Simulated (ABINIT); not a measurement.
Related calculations, starting from Diamond (Fd-3m, 2 atoms a cell).

It takes space group Fd-3m (No. 227, cubic). Conventional cell: a = 3.567 Å, b = 3.567 Å, c = 3.567 Å, α = 90.00°, β = 90.00°, γ = 90.00°. C has 4 C at 1.54 Å nearest.

```cif
data_structure
_symmetry_space_group_name_H-M 'P 1'
_symmetry_Int_Tables_number 1
_cell_length_a 2.5221
_cell_length_b 2.5221
_cell_length_c 2.5221
_cell_angle_alpha 60.000
_cell_angle_beta 60.000
_cell_angle_gamma 60.000
_cell_volume 11.34
loop_
_atom_site_label
_atom_site_type_symbol
_atom_site_fract_x
_atom_site_fract_y
_atom_site_fract_z
_atom_site_occupancy
C1 C 0.00000 0.00000 0.00000 1
C2 C 0.25000 0.25000 0.25000 1
```

The cell and positions come from the Crystallography Open Database and are kept as given unless a step says otherwise.

One G0W0 run on PBE (8×8×8 mesh, 66 bands, screening to 244.9 eV, Godby-Needs plasmon pole) corrected all points of the mesh. The rows give the lowest empty level at some of them and its correction, each set counted from its own valence top. Program: ABINIT 10.8.3.

| k point | PBE level (eV) | correction (eV) |
| --- | --- | --- |
| (0.375, 0.375, 0.000) | 4.19 | 1.285 |
| (-0.375, 0.375, 0.000) | 5.742 | 1.312 |
| (0.500, 0.375, 0.125) | 6.377 | 1.482 |
| (-0.125, 0.125, 0.000) | 6.786 | 1.866 |
| (-0.375, 0.375, 0.125) | 7.591 | 1.481 |
| (0.500, 0.250, 0.125) | 8.02 | 1.673 |
| (-0.250, 0.375, 0.125) | 8.43 | 1.546 |

Fit the values against the PBE level by a straight line and predict the withheld point, (0.500, 0.375, 0.000) (PBE level = 5.038). How good is the prediction?

Least squares: the means are x = 6.734 and y = 1.521 eV; Σ(x − x̄)(y − ȳ) = 1.044 and Σ(x − x̄)² = 12.85, so the slope is 0.08124.

correction: 0.974 +0.0812 x eV, with an r.m.s. residual of 0.151 eV. It predicts 1.383 eV; the run gave 1.278 eV, a miss of −0.105 eV, 18 % of the range of the series. The form is too simple for this series.

A rigid shift has slope zero. Here the lowest empty band is stretched by 8.1 %, and over these points the correction spans 0.59 eV. The scatter about the line shows that the correction follows the character of each state, not its energy alone.

Limits: not at the basis limit.

Measured cost of this study's runs, whether or not they are used above (ABINIT, PBE, C, 2 atoms, cutoff 37 Ha), all on 4 MPI ranks of Arm Neoverse V1, shared host:

| run | k-mesh | bands | screening cutoff | frequencies | wall time |
| --- | --- | --- | --- | --- | --- |
| SCF | 10×10×10 | – | – | – | 3.9 s |
| states at fixed density | 8×8×8 | 74 | – | – | 8 s |
| screening | 8×8×8 | 66 | 9 Ha | plasmon pole | 49 s |
| G0W0 self-energy | 8×8×8 | 66 | 9 Ha | plasmon pole | 9.4 min |

Each time is that of one step. Some steps read the files of earlier runs, which need not all be listed here.

[Paths, hosts, dates, memory and timing lines, banners, echoed tables and standing remarks are left out of the program output.]

[Logs are printed without paths, hosts, clocks, repeated set-up lines and the standing remarks that a program may print on its own settings, such as how far it seeks lower states.]

[Runs of the session that timed out or met a known fault of the program may be left out.]

[Hosts, paths, dates, database ids (printed as entryN), source tags and the programs' standing remarks are cut or masked in the printed files.]

[G0W0 gaps are taken among the corrected bands and points alone; a level outside them can change the order at an edge.]

[Where the unnamed code stands beside ABINIT at settings called matched, ABINIT's density can come from a denser mesh and the files from another edition; pairs whose starting gaps differed by over 0.03 eV were left out, so agreement reads better than it is.]
